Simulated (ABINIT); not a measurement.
# Ta (Im-3m): phonons and their coupling to the electrons, part 5 of 5

Wanted: the coupling constant λ of Ta (Im-3m) at ambient pressure.

ABINIT 10.8.3; DFT PBE, scalar-relativistic, plane waves, PseudoDojo norm-conserving pseudopotentials.

So far, electron-phonon coupling constant: step 10 (coupling on the Fermi surface) 0.827. Also logarithmic mean frequency weighted by the coupling (K): step 10 150. The relaxed cell has a = 3.320 Å (conventional setting).

### Step 11. Coupling on the Fermi surface

The same sum with Gaussians of 0.14 eV shows how far λ hangs on the way of summing.

Input file eph.abi:

```
# electron-phonon driver
optdriver 7
eph_task 1
getwfk_filepath "nscfo_WFK"
getddb_filepath "all_DDB"
getdvdb_filepath "all_DVDB"
ddb_ngqpt 4 4 4
eph_intmeth 1
eph_fsmear 0.005
eph_fsewin 0.15
symdynmat 0
dipdip 0
dipquad 0
quadquad 0
ph_ngqpt 12 12 12
ph_nqshift 1
ph_qshift 0.0 0.0 0.0
ph_intmeth 1
ph_smear 3.0 meV
ph_ndivsm 8
ph_nqpath 6
ph_qpath 
    0.0 0.0 0.0
    0.5 -0.5 0.5
    0.0 0.0 0.5
    0.0 0.0 0.0
    0.25 0.25 0.25
    0.5 -0.5 0.5
prtphdos 0

# basis, mesh and filling
ecut 25.0
ngkpt 36 36 36
nshiftk 1
shiftk 0.0 0.0 0.0
istwfk *1
occopt 7
tsmear 0.01
nband 12
nstep 100
diemac 1000000.0
prtebands 0
prtgsr 0

# cell and atoms
acell 3*1.0 Angstrom
rprim 
    -1.659815452 1.659815452 1.659815452
    1.659815452 -1.659815452 1.659815452
    1.659815452 1.659815452 -1.659815452
ntypat 1
znucl 73
natom 1
typat 1
xred 
    0.0 0.0 0.0
pp_dirpath "./pseudo"
pseudos "Ta.upf"
```

Started as:

```
OMP_NUM_THREADS=1 mpirun -n 4 abinit eph.abi > eph.log
```

eph.abo, the main output file:

```text
[banners, grids, parts of the stress and lines that vanish by symmetry left out]
- input  file    -> eph.abi
- output file    -> eph.abo
- root for input  files -> ephi
- root for output files -> epho

 Symmetries : space group Im -3 m (#229); Bravais cI (body-center cubic)
================================================================================
 Values of the parameters that define the memory need of the present run
     intxc =       0    ionmov =       0      iscf =       7    lmnmax =       8
     lnmax =       8     mgfft =      27  mpssoang =       4    mqgrid =    3001
     natom =       1  nloc_mem =       1    nspden =       1   nspinor =       1
    nsppol =       1      nsym =      48    n1xccc =    2501    ntypat =       1
    occopt =       7   xclevel =       2
-    mband =          12        mffmem =           1         mkmem =         310
       mpw =         749          nfft =       19683          nkpt =        1240
================================================================================
================================================================================

--------------------------------------------------------------------------------
------------- Echo of variables that govern the present computation ------------
--------------------------------------------------------------------------------
-
- outvars: echo of selected default values
-   iomode0 =  0 , fftalg0 =312 , wfoptalg0 =  0
-
- outvars: echo of global parameters not present in the input file
-  max_nthreads =    1
-
 -outvars: echo values of preprocessed input variables --------
            acell      1.8897261259E+00  1.8897261259E+00  1.8897261259E+00 Bohr
              amu      1.80947900E+02
        ddb_ngqpt        4    4    4
           dipdip           0
          dipquad           0
             ecut      2.50000000E+01 Hartree
       eph_fsewin      1.50000000E-01 Hartree
       eph_fsmear      5.00000000E-03 Hartree
      eph_intmeth           1
-          fftalg         312
           istwfk        1    0    0    0    0    0    0    0    0    0
                         0    0    0    0    0    0    0    0    1    0
                         0    0    0    0    0    0    0    0    0    0
                         0    0    0    0    0    0    0    0    0    0
                         0    0    0    0    0    0    0    0    0    0
                       outvar_i_n : Printing only first  50 k-points.
              ixc     -101130
              kpt      0.00000000E+00  0.00000000E+00  0.00000000E+00
                       2.77777778E-02  0.00000000E+00  0.00000000E+00
                       5.55555556E-02  0.00000000E+00  0.00000000E+00
                       8.33333333E-02  0.00000000E+00  0.00000000E+00
                       [...]
                       outvar_i_n : Printing only first  50 k-points.
         kptrlatt       36    0    0      0   36    0      0    0   36
          kptrlen      1.95578810E+02
P           mkmem         310
            natom           1
            nband          12
            ngfft          27      27      27
             nkpt        1240
            nstep         100
             nsym          48
           ntypat           1
              occ      2.000000  2.000000  2.000000  2.000000  2.000000  2.000000
                       1.000000  0.000000  0.000000  0.000000  0.000000  0.000000
                       2.000000  2.000000  2.000000  2.000000  2.000000  2.000000
                       1.000000  0.000000  0.000000  0.000000  0.000000  0.000000
                       [...]
                       prtocc : prtvol=0, do not print more k-points.
           occopt           7
        optdriver           7
       ph_intmeth        1
        ph_ndivsm           8
         ph_ngqpt       12   12   12
        ph_nqpath           6
         ph_smear      1.10247967E-04 Hartree
        prtebands           0
           prtgsr           0
         prtphdos           0
         quadquad           0
            rprim     -1.6598154520E+00  1.6598154520E+00  1.6598154520E+00
                       1.6598154520E+00 -1.6598154520E+00  1.6598154520E+00
                       1.6598154520E+00  1.6598154520E+00 -1.6598154520E+00
          spgroup         229
        symdynmat        0
           symrel      1  0  0   0  1  0   0  0  1      -1  0  0   0 -1  0   0  0 -1
                      -1 -1 -1   0  0  1   0  1  0       1  1  1   0  0 -1   0 -1  0
                       0  1  0   1  0  0  -1 -1 -1       0 -1  0  -1  0  0   1  1  1
                       0  0  1  -1 -1 -1   1  0  0       0  0 -1   1  1  1  -1  0  0
                       [...]
            typat      1
              wtk        0.00002    0.00026    0.00026    0.00026    0.00026    0.00026
                         0.00026    0.00026    0.00026    0.00026    0.00026    0.00026
                         0.00026    0.00026    0.00026    0.00026    0.00026    0.00026
                         0.00013    0.00051    0.00103    0.00103    0.00103    0.00103
                       [...]
                       outvars : Printing only first  50 k-points.
            znucl       73.00000

================================================================================

 chkinp: Checking input parameters for consistency.

================================================================================
== DATASET  1 ==================================================================
-   mpi_nproc: 4, omp_nthreads: 1 (-1 if OMP is not activated)

--- !DatasetInfo
iteration_state: {dtset: 1, }
dimensions: {natom: 1, nkpt: 1240, mband: 12, nsppol: 1, nspinor: 1, nspden: 1, mpw: 749, }
cutoff_energies: {ecut:  25.0, pawecutdg:  -1.0, }
electrons: {nelect:   1.30000000E+01, charge:   0.00000000E+00, occopt:   7.00000000E+00, tsmear:   1.00000000E-02, }
meta: {optdriver: 7, eph_task: 1, }
...

 mkfilename: getwfk from: nscfo_WFK

 mkfilename: getddb from: all_DDB

 mkfilename: getdvdb from: all_DVDB

- Reading GS states from WFK file: nscfo_WFK
- Reading DDB from file: all_DDB
- Reading DVDB from file: all_DVDB

  ==== Info on the Cryst% object ====
 Real(R)+Recip(G) space primitive vectors, cartesian coordinates (Bohr,Bohr^-1):
 R(1)= -3.1365966  3.1365966  3.1365966  G(1)=  0.0000000  0.1594084  0.1594084
 R(2)=  3.1365966 -3.1365966  3.1365966  G(2)=  0.1594084  0.0000000  0.1594084
 R(3)=  3.1365966  3.1365966 -3.1365966  G(3)=  0.1594084  0.1594084  0.0000000
 Unit cell volume ucvol=  1.2343434E+02 bohr^3
 Angles (23,13,12)=  1.09471221E+02  1.09471221E+02  1.09471221E+02 degrees
 Time-reversal symmetry is present
 Reduced atomic positions [iatom, xred, symbol]:
    1)    0.0000000  0.0000000  0.0000000  Ta

 DDB file with 8 blocks has been read.
- Cannot find dielectric tensor and Born effective charges in DDB file: all_DDB
 Values initialized with zeros.
- Cannot find quadrupole tensor in DDB file: all_DDB
 Values initialized with zeros.
       Homogeneous q point set in the B.Z.
 Grid q points  :       64
  1)   0.00000000E+00  0.00000000E+00  0.00000000E+00
  2)   2.50000000E-01  0.00000000E+00  0.00000000E+00
  3)   5.00000000E-01  0.00000000E+00  0.00000000E+00
  4)  -2.50000000E-01  0.00000000E+00  0.00000000E+00
  5)   0.00000000E+00  2.50000000E-01  0.00000000E+00
  6)   2.50000000E-01  2.50000000E-01  0.00000000E+00
  7)   5.00000000E-01  2.50000000E-01  0.00000000E+00
  8)  -2.50000000E-01  2.50000000E-01  0.00000000E+00
  9)   0.00000000E+00  5.00000000E-01  0.00000000E+00
 10)   2.50000000E-01  5.00000000E-01  0.00000000E+00
 11)   5.00000000E-01  5.00000000E-01  0.00000000E+00
 12)  -2.50000000E-01  5.00000000E-01  0.00000000E+00
 13)   0.00000000E+00 -2.50000000E-01  0.00000000E+00
 14)   2.50000000E-01 -2.50000000E-01  0.00000000E+00
[...]
58)   2.50000000E-01  5.00000000E-01 -2.50000000E-01
 59)   5.00000000E-01  5.00000000E-01 -2.50000000E-01
 60)  -2.50000000E-01  5.00000000E-01 -2.50000000E-01
 61)   0.00000000E+00 -2.50000000E-01 -2.50000000E-01
 62)   2.50000000E-01 -2.50000000E-01 -2.50000000E-01
 63)   5.00000000E-01 -2.50000000E-01 -2.50000000E-01
 64)  -2.50000000E-01 -2.50000000E-01 -2.50000000E-01

 The interatomic forces have been obtained

--- Pseudopotential description ------------------------------------------------
- pspini: atom type   1  psp file is ./pseudo/Ta.upf

   2.81919910E+02                                ecore*ucvol(ha*bohr**3)
--------------------------------------------------------------------------------

 Linear tetrahedron method.
 Mesh step:  10.0 (meV) with npts: 9509
 From emin: -59.2 to emax:  35.9 (eV)
 Number of k-points in the IBZ: 1240
 Fermi level:   1.33309531E+01 (eV)
 Total electron DOS at Fermi level in states/eV:   1.33890289E+00
 Total number of electrons at eF:   13.0

- Writing electron DOS to file: epho_EDOS

 ==== Fermi surface info ====
 FS integration done with gaussian method and broadening:  0.1 (meV)
 Total number of k-points in the full mesh: 46656
 For spin: 1
    Number of BZ k-points close to the Fermi surface: 46656 [100.0 %]
    Maximum number of bands crossing the Fermi level: 6
    min band: 5
    Max band: 10

 q-point =    0.000000E+00    0.000000E+00    0.000000E+00
 Mode number    Frequency (Ha)  Linewidth (Ha)  Lambda(q,n)
    1        0.000000E+00    0.000000E+00    0.000000E+00
    2        0.000000E+00    0.000000E+00    0.000000E+00
    3        0.000000E+00    0.000000E+00    0.000000E+00

 q-point =    2.500000E-01    0.000000E+00    0.000000E+00
 Mode number    Frequency (Ha)  Linewidth (Ha)  Lambda(q,n)
    1        2.668800E-04    3.181205E-06    3.902205E-01
    2        3.435679E-04    2.584783E-06    1.913151E-01
    3        5.075084E-04    8.741644E-06    2.965221E-01

 q-point =    5.000000E-01    0.000000E+00    0.000000E+00
 Mode number    Frequency (Ha)  Linewidth (Ha)  Lambda(q,n)
    1        3.978816E-04    5.139230E-06    2.836226E-01
    2        6.217714E-04    2.377937E-05    5.373897E-01
    3        6.418209E-04    5.517177E-06    1.170145E-01

 q-point =    2.500000E-01    2.500000E-01    0.000000E+00
 Mode number    Frequency (Ha)  Linewidth (Ha)  Lambda(q,n)
    1        4.108659E-04    6.291980E-06    3.256399E-01
    2        4.641436E-04    9.124512E-06    3.700457E-01
    3        6.609999E-04    1.012152E-05    2.023921E-01

 q-point =    2.500000E-01    2.500000E-01    2.500000E-01
 Mode number    Frequency (Ha)  Linewidth (Ha)  Lambda(q,n)
    1        5.418124E-04    1.749612E-05    5.207080E-01
    2        5.418124E-04    1.749612E-05    5.207080E-01
[...]
q-point =   -2.500000E-01    2.500000E-01    2.500000E-01
 Mode number    Frequency (Ha)  Linewidth (Ha)  Lambda(q,n)
[...]
3        6.355656E-04    1.216038E-05    2.630128E-01

 q-point =    5.000000E-01    5.000000E-01    2.500000E-01
 Mode number    Frequency (Ha)  Linewidth (Ha)  Lambda(q,n)
    1        5.162600E-04    1.367087E-05    4.481359E-01
    2        6.377906E-04    1.355108E-05    2.910502E-01
    3        6.937306E-04    4.427544E-06    8.037696E-02

 q-point =    5.000000E-01    5.000000E-01    5.000000E-01
 Mode number    Frequency (Ha)  Linewidth (Ha)  Lambda(q,n)
    1        7.443077E-04    4.766178E-06    7.516499E-02
    2        7.443077E-04    4.766178E-06    7.516499E-02
    3        7.443077E-04    4.766190E-06    7.516518E-02

 lambda=   0.8854

== END DATASET(S) ==============================================================
================================================================================

 -outvars: echo values of variables after computation
            acell      1.8897261259E+00  1.8897261259E+00  1.8897261259E+00 Bohr
           etotal      0.0000000000E+00
            fcart      0.0000000000E+00  0.0000000000E+00  0.0000000000E+00
           strten      0.0000000000E+00  0.0000000000E+00  0.0000000000E+00
================================================================================
```

It took 19 min on 4 MPI ranks of AMD EPYC 9R14 (Zen 4), shared host; 76 min of CPU time.

Numbers from this step:

```yaml
electron_phonon_coupling_constant: 0.8854
logarithmic_mean_frequency_weighted_by_the_coupling: 151.8 K
```

Couplings of single modes at the solved wavevectors; frequencies and widths converted from Hartree. Mode couplings:

```tsv
q (fractions)	mode	frequency (cm⁻¹)	lambda	linewidth (GHz)
0.25 0 0	1	58.6	0.3902	20.93
0.25 0 0	2	75.4	0.1913	17.01
0.25 0 0	3	111.4	0.2965	57.52
0.5 0 0	1	87.3	0.2836	33.81
0.5 0 0	2	136.5	0.5374	156.5
0.5 0 0	3	140.9	0.117	36.3
0.25 0.25 0	1	90.2	0.3256	41.4
0.25 0.25 0	2	101.9	0.37	60.04
0.25 0.25 0	3	145.1	0.2024	66.6
0.25 0.25 0.25	1	118.9	0.5207	115.1
0.25 0.25 0.25	2	118.9	0.5207	115.1
0.25 0.25 0.25	3	118.9	0.5207	115.1
-0.25 0.25 0.25	1	104.3	0.3489	59.36
-0.25 0.25 0.25	2	104.3	0.3489	59.36
-0.25 0.25 0.25	3	139.5	0.263	80.01
0.5 0.5 0.25	1	113.3	0.4481	89.95
0.5 0.5 0.25	2	140	0.2911	89.16
0.5 0.5 0.25	3	152.3	0.0804	29.13
0.5 0.5 0.5	1	163.4	0.0752	31.36
0.5 0.5 0.5	2	163.4	0.0752	31.36
0.5 0.5 0.5	3	163.4	0.0752	31.36
```

ω_log is not in the output file: it is worked out here from the mode couplings with the weights of the stars. The run also writes an interpolated α²F; it is smeared by 3 meV, which distorts soft spectra, and is not used here.

λ sums to 0.89 on the q mesh, where the acoustic modes at Γ count as zero, against 0.83 by tetrahedra; the strongest single coupling, 0.54, is that of mode 2 at q = (0.5 0 0).

### Step 12. Coupling on the Fermi surface

The same sum with Gaussians of 0.27 eV shows how far λ hangs on the way of summing.

eph.abi: that of step 11 with these lines changed.

```diff
@@ -8,3 +8,3 @@
 eph_intmeth 1
-eph_fsmear 0.005
+eph_fsmear 0.01
 eph_fsewin 0.15
```

eph.abo, the main output file:

```text
[banners, grids, parts of the stress and lines that vanish by symmetry left out]
- input  file    -> eph.abi
- output file    -> eph.abo
- root for input  files -> ephi
[...]
Symmetries : space group Im -3 m (#229); Bravais cI (body-center cubic)
[...]
mpw =         749          nfft =       19683          nkpt =        1240
[...]
== DATASET  1 ==================================================================
[...]
cutoff_energies: {ecut:  25.0, pawecutdg:  -1.0, }
[...]
Total number of k-points in the full mesh: 46656
[...]
lambda=   0.9158
[...]
fcart      0.0000000000E+00  0.0000000000E+00  0.0000000000E+00
           strten      0.0000000000E+00  0.0000000000E+00  0.0000000000E+00
================================================================================

[key lines of the parts left out:]
Fermi level:   1.33309531E+01 (eV)
```

Wall time 19 min (4 MPI ranks).

Read from the output:

- electron-phonon coupling constant: 0.9158
- logarithmic mean frequency weighted by the coupling: 151.4 K

Couplings of single modes at the solved wavevectors; frequencies and widths converted from Hartree. Mode couplings:

```tsv
q (fractions)	mode	frequency (cm⁻¹)	lambda	linewidth (GHz)
0.25 0 0	1	58.6	0.4034	21.64
0.25 0 0	2	75.4	0.2084	18.53
0.25 0 0	3	111.4	0.2774	53.8
0.5 0 0	1	87.3	0.3613	43.07
0.5 0 0	2	136.5	0.5457	158.9
0.5 0 0	3	140.9	0.126	39.08
0.25 0.25 0	1	90.2	0.3713	47.21
0.25 0.25 0	2	101.9	0.3818	61.95
0.25 0.25 0	3	145.1	0.2238	73.62
0.25 0.25 0.25	1	118.9	0.4696	103.8
0.25 0.25 0.25	2	118.9	0.4696	103.8
0.25 0.25 0.25	3	118.9	0.4696	103.8
-0.25 0.25 0.25	1	104.3	0.3185	54.19
-0.25 0.25 0.25	2	104.3	0.3185	54.19
-0.25 0.25 0.25	3	139.5	0.2479	75.41
0.5 0.5 0.25	1	113.3	0.3986	80.02
0.5 0.5 0.25	2	140	0.3273	100.3
0.5 0.5 0.25	3	152.3	0.0905	32.79
0.5 0.5 0.5	1	163.4	0.1249	52.13
0.5 0.5 0.5	2	163.4	0.1249	52.13
0.5 0.5 0.5	3	163.4	0.1249	52.13
```

ω_log is not in the output file: it is worked out here from the mode couplings with the weights of the stars. The run also writes an interpolated α²F; it is smeared by 3 meV, which distorts soft spectra, and is not used here.

λ sums to 0.92 on the q mesh, where the acoustic modes at Γ count as zero, against 0.83 by tetrahedra; the strongest single coupling, 0.55, is that of mode 2 at q = (0.5 0 0).

### Step 13. The ways of summing compared

On a dense enough mesh, tetrahedra and narrow Gaussians give the same coupling.

λ by way of summing:

```tsv
Fermi-surface sums	lambda (q mesh)	ω_log (K)	CPU time (s)
tetrahedra	0.8272	149.6	1756
Gaussian 0.005 Ha	0.8854	151.8	4583
Gaussian 0.01 Ha	0.9158	151.4	4647
```

On the q mesh λ spans 0.83 to 0.92, so the totals agree within 11 %; the q mesh is not tested by this.

### Step 14. Transition temperature

The McMillan formula in Allen and Dynes' form turns λ and ω_log into an estimate; the Coulomb term μ* isn't computed, so a range is typed.

From lambda and omega_log of the tetrahedron sum on the q mesh; mu* is typed. Tc by μ*:

```tsv
mu*	Tc (K)
0.1	7.49
0.13	6.12
0.16	4.85
```

With λ = 0.83 (the sum on the mesh) the estimate falls from 7.5 to 4.8 K over the range of μ*; Tc hangs exponentially on λ, whose q mesh was not tested.

### Step 15. What came out

- space group after relaxation: Im-3m
- volume per atom: 18.3 Å³
- q mesh: 4×4×4
- lowest mode on the q mesh (acoustic ones at the zone centre apart): 58.6 cm⁻¹
- zero-point energy per atom: 20.7 meV
- heat capacity at 300 K: 24.3 J/(mol atoms K)
- vibrational entropy at 300 K: 42.1 J/(mol atoms K)
- electron-phonon coupling constant: 0.827
- logarithmic mean frequency weighted by the coupling: 149.6 K
- density of states at the Fermi level: 1.34 states/eV/cell
- imaginary modes on the q mesh: none

The electron-phonon coupling of Ta (Im-3m) is intermediate, λ = 0.83 with ω_log = 150 K, which gives an estimated Tc of 6.1 K at μ* = 0.13; the meshes were not tested. Ta (Im-3m) is dynamically stable on the 4×4×4 mesh; its spectrum reaches 163 cm⁻¹. The base run prints -0.57 GPa, mostly the error of a finite basis; the relaxation, with a smoothed and higher cutoff, had brought the cell to rest. These are harmonic frequencies at zero temperature: anharmonic shifts and linewidths and thermal expansion are left out. Spin-orbit coupling is left out, which can matter for the heavy elements here. In a metal the frequencies hang on the k mesh and the smearing, most of all near Kohn anomalies.

[Host names and launcher messages were left out of these logs when they were recorded.]

[Logs are printed without paths, hosts, clocks, repeated set-up lines and the standing remarks that a program may print on its own settings, such as how far it seeks lower states.]

[Hosts, paths, dates, database ids (printed as entryN), source tags and the programs' standing remarks are cut or masked in the printed files.]
